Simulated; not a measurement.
## V_O-Zr_Si in SiO2 (P3_121), charge 0

Aim: the structure, spin and electronic states of V_O-Zr_Si in SiO2 (P3_121) with charge 0. The model is a cell of 72 host atoms with 1 site emptied and Zr put on another atom's site.

Main program and level: unnamed code; plane-wave PAW DFT, r2SCAN; relaxation and single points of a defect supercell.

### 1. Starting point

The cell holds 71 atoms: 23 Si, 47 O and 1 Zr. Cell: a = 9.842 Å, b = 9.842 Å, c = 10.833 Å, α = 90.0°, β = 90.0°, γ = 120.0°. It derives from SiO2 (space group P3_121). Nearest the centre at fractional (0.279, 0.347, 0.529): Zr10 at 0.81 Å, O9 at 2.02 Å, O15 at 2.02 Å, O4 at 2.04 Å, Si29 at 2.31 Å, O14 at 3.02 Å, Si2 at 3.20 Å, O34 at 3.29 Å.

Screening for the image-charge correction: ε∞ = (2.49, 2.49, 2.52), ε0 = (4.64, 4.64, 4.86), computed on the host (DFPT, PBEsol, on the r2SCAN cell), and a cell off the functional's own equilibrium shifts the ionic part.

The cell's shortest repeat is 9.8 Å.

### 2. Geometry, r2SCAN

Each atom starts 0.05 Å or so off its site in a random direction. Forces are taken at one point at (¼, ¼, ¼).

q0.relax/input.yaml

```yaml
crystal:
  lattice:
    - [9.84220413, 0.0, 0.0]
    - [-4.92110207, 8.52359881, 0.0]
    - [0.0, 0.0, 10.83306953]
  atoms:
    - { symbol: Si, position: [0.26551436, 0.26551436, 0.0] }
    - { symbol: Si, position: [0.0, 0.23448564, 0.33333333] }
    - { symbol: Si, position: [0.23448564, 0.0, 0.16666667] }
    - { symbol: O, position: [0.13451903, 0.2066065, 0.39229212] }
    - { symbol: O, position: [0.2933935, 0.42791253, 0.05895878] }
    - { symbol: O, position: [0.07208747, 0.36548097, 0.22562545] }
    - { symbol: O, position: [0.2066065, 0.13451903, 0.10770788] }
    - { symbol: O, position: [0.36548097, 0.07208747, 0.27437455] }
    - { symbol: O, position: [0.42791253, 0.2933935, 0.44104122] }
    - { symbol: Zr, position: [0.26551436, 0.26551436, 0.5] }
    - { symbol: Si, position: [0.0, 0.23448564, 0.83333333] }
    - { symbol: Si, position: [0.23448564, 0.0, 0.66666667] }
    - { symbol: O, position: [0.13451903, 0.2066065, 0.89229212] }
    - { symbol: O, position: [0.07208747, 0.36548097, 0.72562545] }
    - { symbol: O, position: [0.2066065, 0.13451903, 0.60770788] }
    - { symbol: O, position: [0.36548097, 0.07208747, 0.77437455] }
    - { symbol: O, position: [0.42791253, 0.2933935, 0.94104122] }
    - { symbol: Si, position: [0.26551436, 0.76551436, 0.0] }
    - { symbol: Si, position: [0.0, 0.73448564, 0.33333333] }
    - { symbol: Si, position: [0.23448564, 0.5, 0.16666667] }
    - { symbol: O, position: [0.13451903, 0.7066065, 0.39229212] }
    - { symbol: O, position: [0.2933935, 0.92791253, 0.05895878] }
    - { symbol: O, position: [0.07208747, 0.86548097, 0.22562545] }
    - { symbol: O, position: [0.2066065, 0.63451903, 0.10770788] }
    - { symbol: O, position: [0.36548097, 0.57208747, 0.27437455] }
    - { symbol: O, position: [0.42791253, 0.7933935, 0.44104122] }
    - { symbol: Si, position: [0.26551436, 0.76551436, 0.5] }
    - { symbol: Si, position: [0.0, 0.73448564, 0.83333333] }
    - { symbol: Si, position: [0.23448564, 0.5, 0.66666667] }
    - { symbol: O, position: [0.13451903, 0.7066065, 0.89229212] }
    - { symbol: O, position: [0.2933935, 0.92791253, 0.55895878] }
    - { symbol: O, position: [0.07208747, 0.86548097, 0.72562545] }
    - { symbol: O, position: [0.2066065, 0.63451903, 0.60770788] }
    - { symbol: O, position: [0.36548097, 0.57208747, 0.77437455] }
    - { symbol: O, position: [0.42791253, 0.7933935, 0.94104122] }
    - { symbol: Si, position: [0.76551436, 0.26551436, 0.0] }
    - { symbol: Si, position: [0.5, 0.23448564, 0.33333333] }
    - { symbol: Si, position: [0.73448564, 0.0, 0.16666667] }
    - { symbol: O, position: [0.63451903, 0.2066065, 0.39229212] }
    - { symbol: O, position: [0.7933935, 0.42791253, 0.05895878] }
    - { symbol: O, position: [0.57208747, 0.36548097, 0.22562545] }
    - { symbol: O, position: [0.7066065, 0.13451903, 0.10770788] }
    - { symbol: O, position: [0.86548097, 0.07208747, 0.27437455] }
    - { symbol: O, position: [0.92791253, 0.2933935, 0.44104122] }
    - { symbol: Si, position: [0.76551436, 0.26551436, 0.5] }
    - { symbol: Si, position: [0.5, 0.23448564, 0.83333333] }
    - { symbol: Si, position: [0.73448564, 0.0, 0.66666667] }
    - { symbol: O, position: [0.63451903, 0.2066065, 0.89229212] }
    - { symbol: O, position: [0.7933935, 0.42791253, 0.55895878] }
    - { symbol: O, position: [0.57208747, 0.36548097, 0.72562545] }
    - { symbol: O, position: [0.7066065, 0.13451903, 0.60770788] }
    - { symbol: O, position: [0.86548097, 0.07208747, 0.77437455] }
    - { symbol: O, position: [0.92791253, 0.2933935, 0.94104122] }
    - { symbol: Si, position: [0.76551436, 0.76551436, 0.0] }
    - { symbol: Si, position: [0.5, 0.73448564, 0.33333333] }
    - { symbol: Si, position: [0.73448564, 0.5, 0.16666667] }
    - { symbol: O, position: [0.63451903, 0.7066065, 0.39229212] }
    - { symbol: O, position: [0.7933935, 0.92791253, 0.05895878] }
    - { symbol: O, position: [0.57208747, 0.86548097, 0.22562545] }
    - { symbol: O, position: [0.7066065, 0.63451903, 0.10770788] }
    - { symbol: O, position: [0.86548097, 0.57208747, 0.27437455] }
    - { symbol: O, position: [0.92791253, 0.7933935, 0.44104122] }
    - { symbol: Si, position: [0.76551436, 0.76551436, 0.5] }
    - { symbol: Si, position: [0.5, 0.73448564, 0.83333333] }
    - { symbol: Si, position: [0.73448564, 0.5, 0.66666667] }
    - { symbol: O, position: [0.63451903, 0.7066065, 0.89229212] }
    - { symbol: O, position: [0.7933935, 0.92791253, 0.55895878] }
    - { symbol: O, position: [0.57208747, 0.86548097, 0.72562545] }
    - { symbol: O, position: [0.7066065, 0.63451903, 0.60770788] }
    - { symbol: O, position: [0.86548097, 0.57208747, 0.77437455] }
    - { symbol: O, position: [0.92791253, 0.7933935, 0.94104122] }
  host:
    repeats: [2, 2, 2]
    atoms:
      - { symbol: Si, position: [0.53102872, 0.53102872, 0.0] }
      - { symbol: Si, position: [0.0, 0.46897128, 0.66666667] }
      # ... 7 more atoms of the perfect host
basis:
  ecutwfc: 500
  xc_grid: 2
hamiltonian:
  xc: r2scan
  pseudopotentials: { kind: paw, paw: { folder: soft_1 } }
kpoints:
  mp_grid: { grid: [1, 1, 1], shift: [0.25, 0.25, 0.25] }
scf:
  occupations: { method: fixed }
  max_iter: 60
output:
  forces: true
  charged_corrections:
    epsilon: [2.49, 2.49, 2.52]
    static_epsilon: [4.64, 4.64, 4.86]
    defect_position: [0.279454, 0.346713, 0.529479]
relax:
  f_tol: 0.02
  max_steps: 80
  random_displacement: { amplitude: 0.05, seed: 8709 }
checkpoint:
  write: "../q0.relax.run"
  compress: false
  write_wavefunctions: true
  write_every: 100000
```

Command:

```bash
$ dft run input.yaml --threads 8 --pin off --max-ram 15073MiB --backend cpu --events-out ev --progress --plain --runs-dir out
```

Numbers of over 12 decimals in the logs are rounded to 6 here.

Output:

```text
[... repeated set-up lines and file paths are left out, and long positions are rounded to six places ...]
Engine: dft, aarch64-unknown-linux-gnu
Pseudopotentials: kind: paw
Pseudopotential: Si, paw, valence charge 4, recommended cutoff 500 eV (meta_gga), soft_1/Si.paw
Pseudopotential: O, paw, valence charge 6, recommended cutoff 500 eV (meta_gga), soft_1/O.paw
Pseudopotential: Zr, paw, valence charge 12, recommended cutoff 500 eV (meta_gga), soft_1/Zr.paw
Functional definition: r2SCAN
  parameter k0 = 0.174
  parameter k1 = 0.065
  parameter a1 = 4.9479
  exchange = r2scan_x(k0 = k0, k1 = k1, a1 = a1)
  correlation = r2scan_c
Crystal: 71 atoms, lattice volume = 908.797 Å³
Basis set: ecut = 500 eV, 23025 PW (Γ), exchange–correlation on 144×144×160 points (8 copies of the dense FFT grid, shifted against one another)
Bands: 264, of which v1, the nominal top of the filled ones, is band 193 counted from 1 (192 counted from 0)
Symmetry: 1 space group operations
k-points: 1
Non-local potential: Si, projectors of the file, l = 0: 2, l = 1: 2, l = 2: 1
Non-local potential: O, projectors of the file, l = 0: 2, l = 1: 2, l = 2: 1
Non-local potential: Zr, projectors of the file, l = 0: 3, l = 1: 2, l = 2: 2, l = 3: 1
PAW form: soft (Blöchl's): semilocal exchange-correlation on the pseudo side does not see the compensation charge
PAW frozen core: Si, regenerated for the run's functional (the file was generated under x = pbe(κ = 0.804, μ = 0.219515), c = pbe(β = 0.066725))
PAW frozen core: O, regenerated for the run's functional (the file was generated under x = pbe(κ = 0.804, μ = 0.219515), c = pbe(β = 0.066725))
PAW frozen core: Zr, regenerated for the run's functional (the file was generated under x = pbe(κ = 0.804, μ = 0.219515), c = pbe(β = 0.066725))
PAW one-centre angular grid: Si, 302 points (default); XC on 160 Gauss nodes
PAW one-centre angular grid: O, 302 points (default); XC on 160 Gauss nodes
PAW one-centre angular grid: Zr, 590 points (default); XC on 160 Gauss nodes
Initial density: superposition of atomic densities (chi_scale 0.1, normalization cell, long waves kept (reshape's long-wave potential 0.54 eV rms))
Initial wavefunctions: pseudopotential atomic-orbital guess
Functional: x = r2scan, c = r2scan; τ floored in thin density (d = 2e-4 eV/Å³)
SCF iter   1: F=—  HF=-45732.943286 eV  |F-HF|=—  |Δ(HF+E_count)|=         —  Δρ=1.30e-1  dr2=1.55e2  dr2_τ=1.71e1  ethr=3.10e-3  ⟨swp⟩=5.0  Hψ=864  notcnv=0  defer=69
preconditioner: auto → Resta (q_TF=auto, 2.365 Å⁻¹)  ε∞=2.6  [insulator: Δε(μ)=2.399 eV  Ē_g=18.696 eV  n_scr=212 (ndim 8)  ℏωp=23.9 eV  f_vac=0.003  ε∞_Penn≈2.6]
SCF iter   2: F=—  HF=-45695.322322 eV  |F-HF|=—  |Δ(HF+E_count)|=    3.76e1  Δρ=4.42e-2  dr2=1.25e1  dr2_τ=2.80e0  ethr=3.10e-3  ⟨swp⟩=5.0  Hψ=619  notcnv=0  defer=69
SCF iter   3: F=—  HF=-45697.264009 eV  |F-HF|=—  |Δ(HF+E_count)|=    1.94e0  Δρ=2.07e-2  dr2=2.67e0  dr2_τ=1.68e-1  ethr=3.10e-3  ⟨swp⟩=3.0  Hψ=382  notcnv=0  defer=68
SCF iter   4: F=—  HF=-45697.502650 eV  |F-HF|=—  |Δ(HF+E_count)|=   2.39e-1  Δρ=3.78e-3  dr2=8.78e-2  dr2_τ=2.13e-2  ethr=6.91e-4  ⟨swp⟩=4.0  Hψ=475  notcnv=0  defer=69
SCF iter   5: F=—  HF=-45697.515355 eV  |F-HF|=—  |Δ(HF+E_count)|=   1.27e-2  Δρ=1.35e-3  dr2=1.26e-2  dr2_τ=1.75e-3  ethr=2.27e-5  ⟨swp⟩=3.0  Hψ=467  notcnv=0  defer=69
SCF iter   6: F=—  HF=-45697.518550 eV  |F-HF|=—  |Δ(HF+E_count)|=   3.20e-3  Δρ=4.87e-4  dr2=1.79e-3  dr2_τ=3.26e-4  ethr=3.25e-6  ⟨swp⟩=2.0  Hψ=394  notcnv=0  defer=69
SCF iter   7: F=—  HF=-45697.519724 eV  |F-HF|=—  |Δ(HF+E_count)|=   1.17e-3  Δρ=1.01e-4  dr2=8.52e-5  dr2_τ=1.26e-5  ethr=4.65e-7  ⟨swp⟩=2.0  Hψ=395  notcnv=0  defer=69
SCF iter   8: F=-45697.519819 eV  HF=-45697.519817 eV  |F-HF|=1.21e-6  |Δ(HF+E_count)|=   9.29e-5  Δρ=3.30e-5  dr2=7.43e-6  dr2_τ=9.47e-7  ethr=2.59e-9  ⟨swp⟩=5.0  Hψ=977  notcnv=0
SCF 1 converged in 8 iterations: F = -45697.519819 eV  dr2 = 7.43e-6
  greatest PAW one-centre occupation: 1.009 electrons in one spin orbital (limit 2), on the Zr atom at site 9 (counted from 0), in its partial waves of l = 0
relax step   1: F+E_penalty+E_count = -45697.51981853 eV  Δ(F+E_penalty+E_count) = +0.000e0 eV  max|allowed force component| = 1.956e1 eV/Å  Δτ_max = 0.0000 Å  (8 SCF iters, dr2 threshold 1.00e-5 eV, accepted)
[... the SCF cycles and remarks between the steps are left out from here to the last step ...]
relax step   2: F+E_penalty+E_count = -45704.95615993 eV  Δ(F+E_penalty+E_count) = -7.436e0 eV  max|allowed force component| = 5.346e0 eV/Å  Δτ_max = 0.1947 Å  (7 SCF iters, dr2 threshold 1.00e-4 eV, accepted)
relax step   3: F+E_penalty+E_count = -45706.91548125 eV  Δ(F+E_penalty+E_count) = -1.959e0 eV  max|allowed force component| = 1.342e0 eV/Å  Δτ_max = 0.2000 Å  (6 SCF iters, dr2 threshold 1.00e-4 eV, accepted)
relax step   4: F+E_penalty+E_count = -45707.22610297 eV  Δ(F+E_penalty+E_count) = -3.106e-1 eV  max|allowed force component| = 6.521e-1 eV/Å  Δτ_max = 0.1777 Å  (7 SCF iters, dr2 threshold 1.00e-4 eV, accepted)
relax step   5: F+E_penalty+E_count = -45707.25458728 eV  Δ(F+E_penalty+E_count) = -2.848e-2 eV  max|allowed force component| = 6.750e-1 eV/Å  Δτ_max = 0.1347 Å  (7 SCF iters, dr2 threshold 2.68e-5 eV, accepted)
relax step   6: F+E_penalty+E_count = -45707.30210390 eV  Δ(F+E_penalty+E_count) = -4.752e-2 eV  max|allowed force component| = 1.552e-1 eV/Å  Δτ_max = 0.0567 Å  (6 SCF iters, dr2 threshold 1.00e-4 eV, accepted)
relax step   7: F+E_penalty+E_count = -45707.29324256 eV  Δ(F+E_penalty+E_count) = +8.861e-3 eV  max|allowed force component| = 1.068e-1 eV/Å  Δτ_max = 0.0824 Å  (8 SCF iters, dr2 threshold 1.51e-6 eV, rejected (line search))
relax step   8: F+E_penalty+E_count = -45707.30244538 eV  Δ(F+E_penalty+E_count) = -3.415e-4 eV  max|allowed force component| = 2.383e-1 eV/Å  Δτ_max = 0.0412 Å  (9 SCF iters, accepted)
relax step   9: F+E_penalty+E_count = -45707.30737431 eV  Δ(F+E_penalty+E_count) = -4.929e-3 eV  max|allowed force component| = 2.176e-2 eV/Å  Δτ_max = 0.0214 Å  (6 SCF iters, dr2 threshold 3.55e-6 eV, accepted)
relax step  10: F+E_penalty+E_count = -45707.30740969 eV  Δ(F+E_penalty+E_count) = -3.538e-5 eV  max|allowed force component| = 3.660e-2 eV/Å  Δτ_max = 0.0039 Å  (6 SCF iters, accepted)
SCF iter   1: F=—  HF=-45707.306592 eV  |F-HF|=—  |Δ(HF+E_count)|=         —  Δρ=1.66e-4  dr2=1.65e-4  dr2_τ=1.75e-3  ethr=4.51e-7  ⟨swp⟩=5.0  Hψ=526  notcnv=0  defer=69
SCF iter   2: F=—  HF=-45707.306815 eV  |F-HF|=—  |Δ(HF+E_count)|=   2.23e-4  Δρ=9.31e-5  dr2=4.90e-5  dr2_τ=3.52e-6  ethr=4.28e-8  ⟨swp⟩=2.0  Hψ=465  notcnv=0  defer=69
SCF iter   3: F=—  HF=-45707.307558 eV  |F-HF|=—  |Δ(HF+E_count)|=   7.43e-4  Δρ=4.16e-5  dr2=1.10e-5  dr2_τ=2.10e-6  ethr=1.27e-8  ⟨swp⟩=2.0  Hψ=391  notcnv=0  defer=65
SCF iter   4: F=—  HF=-45707.307557 eV  |F-HF|=—  |Δ(HF+E_count)|=   1.39e-6  Δρ=1.05e-5  dr2=5.52e-7  dr2_τ=8.46e-8  ethr=2.86e-9  ⟨swp⟩=2.0  Hψ=345  notcnv=0  defer=65
SCF iter   5: F=—  HF=-45707.307557 eV  |F-HF|=—  |Δ(HF+E_count)|=   2.31e-7  Δρ=3.71e-6  dr2=1.02e-7  dr2_τ=1.37e-8  ethr=2.59e-11  ⟨swp⟩=5.0  Hψ=975  notcnv=0
SCF iter   6: F=-45707.307557 eV  HF=-45707.307557 eV  |F-HF|=7.85e-9  |Δ(HF+E_count)|=   1.77e-8  Δρ=1.50e-6  dr2=1.59e-8  dr2_τ=2.44e-9  ethr=2.59e-11  ⟨swp⟩=4.0  Hψ=800  notcnv=0
SCF 11 converged in 6 iterations: F = -45707.307557 eV  dr2 = 1.59e-8
relax step  11: F+E_penalty+E_count = -45707.30755699 eV  Δ(F+E_penalty+E_count) = -1.473e-4 eV  max|allowed force component| = 6.004e-3 eV/Å  Δτ_max = 0.0027 Å  (6 SCF iters, accepted)
NSCF: frozen V_eff on 1 k-points
the band table was solved once a step of the walk had ended and its energy, with any forces and stress, was formed, with the checks that follow a solve (1426 applications of the Hamiltonian). They found nothing against the state; [...]
iter 1 solved again at ethr=4.14e-12 eV; its pass at ethr=3.10e-3 eV (dr2=1.60e-8 eV) is discarded
SCF iter   1: F=—  HF=-45707.307557 eV  |F-HF|=—  |Δ(HF+E_count)|=         —  Δρ=1.50e-6  dr2=1.59e-8  dr2_τ=2.44e-9  ethr=4.14e-12  ⟨swp⟩=2.0  Hψ=923  notcnv=0
SCF iter   2: F=-45707.307557 eV  HF=-45707.307557 eV  |F-HF|=4.37e-10  |Δ(HF+E_count)|=   2.31e-9  Δρ=4.29e-7  dr2=2.23e-9  dr2_τ=2.70e-10  ethr=4.12e-12  ⟨swp⟩=3.0  Hψ=636  notcnv=0
SCF 12 converged in 2 iterations: F = -45707.307557 eV  dr2 = 2.23e-9
NSCF: frozen V_eff on 1 k-points
the band table was solved once a step of the walk had ended and its energy, with any forces and stress, was formed, with the checks that follow a solve (930 applications of the Hamiltonian). They found nothing against the state; [...]
SCF converged after 2 iterations
Free energy (F): -45707.307557 eV
Harris-Foulkes:  -45707.307557 eV  (|F-HF|=4.37e-10)
Internal energy: -45707.307557 eV  (E = F + TS)
E sigma→0 (E₀):  -45707.307557 eV
Fermi energy:    4.134625 eV
--- Per-component energies (eV) ---
  E_band       = -2036.877474
  E_kinetic    = 9493.604741
  E_local      = -23799.500025  (includes V_loc(G=0)·N_el)
  E_nonlocal   = 2992.519532
  E_hartree    = 8734.747599
  E_xc         = -4745.793486
  E_vxc        = -6269.808319  (∫ρ·V_xc dr)
  E_paw        = -22699.067222  (= ΣΔE_a)
  E_vpaw       = -2314.940073  (= ΣTr[D̂ρ^β])
  E_aug_tail   = 0.013196  (compensation charges beyond the density's cutoff)
  E_vtau       = 391.738272  (kinetic-family band-sum trace: ∫τ·v_τ [+ j·A + Jᵃ·Aᵃ] dr)
  E_ewald      = -15680.407958
  E_core_change = -3.423936  (= ΣΔE_core)
  E_smearing   = -0.000000  (= −TS)
  E_closure    = -0.000000  (closes the sum)
  Σ components = -45707.307557   (vs F -45707.307557, Δ=0.00e0)
--- Forces (eV/Å), atoms counted from 1 ---
  atom   1  Si     0.00239193    -0.00437047     0.00280517
  atom   2  Si    -0.00317433    -0.00159686    -0.00261707
  [... 1 atom left out ...]
  atom   4  O      0.00471551    -0.00206974    -0.00056152
  [... 4 atoms left out ...]
  atom   9  O     -0.00148759    -0.00234630    -0.00097594
  atom  10  Zr     0.00524923     0.00340349    -0.00198677
  [... 3 atoms left out ...]
  atom  14  O     -0.00231168    -0.00526047     0.00429094
  atom  15  O      0.00084215    -0.00161628     0.00048305
  [... 13 atoms left out ...]
  atom  29  Si     0.00394163    -0.00195262    -0.00450307
  [... 3 atoms left out ...]
  atom  33  O     -0.00385065    -0.00300943     0.00592644
  atom  34  O      0.00295861     0.00366492     0.00296765
  [... 9 atoms left out ...]
  atom  44  O      0.00348336    -0.00031965     0.00251252
  [... 27 atoms left out ...]
  max |Σ_I F_I| component: 1.99e-3 eV/Å
--- Band table (eV) ---
  k-point 0: bands = ["-45.8802", "-23.7056", "-23.6720", "-23.2537", [... 256 left out ...] "14.8295", "14.8544", "14.9234", "14.9727"]
--- Relaxed structure (11 steps of the walk, 10 accepted, 0 SCFs on fresh bases) ---
  F+E_penalty+E_count = -45707.30755699 eV   max|allowed force component| = 6.004e-3 eV/Å
  atoms:
    - { symbol: Si, position: [0.268946, 0.270143, 0.000342] }
    - { symbol: Si, position: [-0.007846, 0.234340, 0.324568] }
    [... 1 atom left out ...]
    - { symbol: O, position: [0.132098, 0.209831, 0.374270] }
    [... 4 atoms left out ...]
    - { symbol: O, position: [0.472116, 0.323323, 0.438094] }
    - { symbol: Zr, position: [0.279603, 0.295386, 0.508845] }
    [... 3 atoms left out ...]
    - { symbol: O, position: [0.069410, 0.370040, 0.726864] }
    - { symbol: O, position: [0.203605, 0.129590, 0.628343] }
    [... 13 atoms left out ...]
    - { symbol: Si, position: [0.237265, 0.498562, 0.661476] }
    [... 3 atoms left out ...]
    - { symbol: O, position: [0.207230, 0.638407, 0.609358] }
    - { symbol: O, position: [0.360604, 0.574224, 0.777769] }
    [... 9 atoms left out ...]
    - { symbol: O, position: [0.934563, 0.296390, 0.441129] }
    [... 27 atoms left out ...]
```

Run time: 1.8 min. Hardware: 8 threads of Arm Neoverse V2, shared host; peak memory 2.2 GiB.

The steps of the relaxation:

| step | energy less that of the first step (eV) | largest force component (eV/Å) |
| --- | --- | --- |
| 1 | 0.0000 | 19.5644 |
| 2 | -7.4363 | 5.3462 |
| 3 | -9.3957 | 1.3424 |
| 4 | -9.7063 | 0.6521 |
| 5 | -9.7348 | 0.6750 |
| 6 | -9.7823 | 0.1552 |
| 7 | -9.7734 | 0.1068 |
| 8 | -9.7826 | 0.2383 |
| 9 | -9.7876 | 0.0218 |
| 10 | -9.7876 | 0.0366 |
| 11 | -9.7877 | 0.0060 |

Relaxation step 7 was tried and not accepted.

The atoms that moved most (Å, from the sites as typed, ahead of the random displacement, the mean shift of all atoms taken out):

| atom | dx | dy | dz | length |
| --- | --- | --- | --- | --- |
| O9 | 0.289 | 0.251 | -0.035 | 0.384 |
| Zr10 | -0.007 | 0.251 | 0.093 | 0.267 |
| O15 | -0.004 | -0.046 | 0.220 | 0.225 |
| O4 | -0.039 | 0.024 | -0.198 | 0.204 |
| O41 | 0.125 | -0.056 | -0.130 | 0.188 |
| O39 | 0.131 | -0.041 | -0.076 | 0.157 |
| O32 | 0.065 | -0.142 | 0.007 | 0.156 |
| Si37 | 0.133 | 0.041 | -0.049 | 0.147 |

The largest force component ends at 0.0060 eV/Å, within the tolerance of 0.02 eV/Å. The energy fell by 9.79 eV, counted from the randomly displaced start.

Neighbours of the ideal centre at the end:

| atom | distance (Å) |
| --- | --- |
| Zr10 | 0.553 |
| O15 | 2.162 |
| O4 | 2.189 |
| O9 | 2.251 |
| Si29 | 2.252 |
| O14 | 3.062 |
| O25 | 3.253 |
| O44 | 3.317 |
| Si2 | 3.320 |
| O34 | 3.331 |

(Continued in part 2 of 2.)

[Logs are printed without paths, hosts, clocks, repeated set-up lines and the standing remarks that a program may print on its own settings, such as how far it seeks lower states.]

[Hosts, paths, dates, database ids (printed as entryN), source tags and the programs' standing remarks are cut or masked in the printed files.]

[A defect's name tells the site on which it was built; relaxed atoms can leave that site.]

[For some hosts the program warned that the k-mesh of the response run may be too coarse for force constants and the static dielectric constant; such warnings are not shown here.]
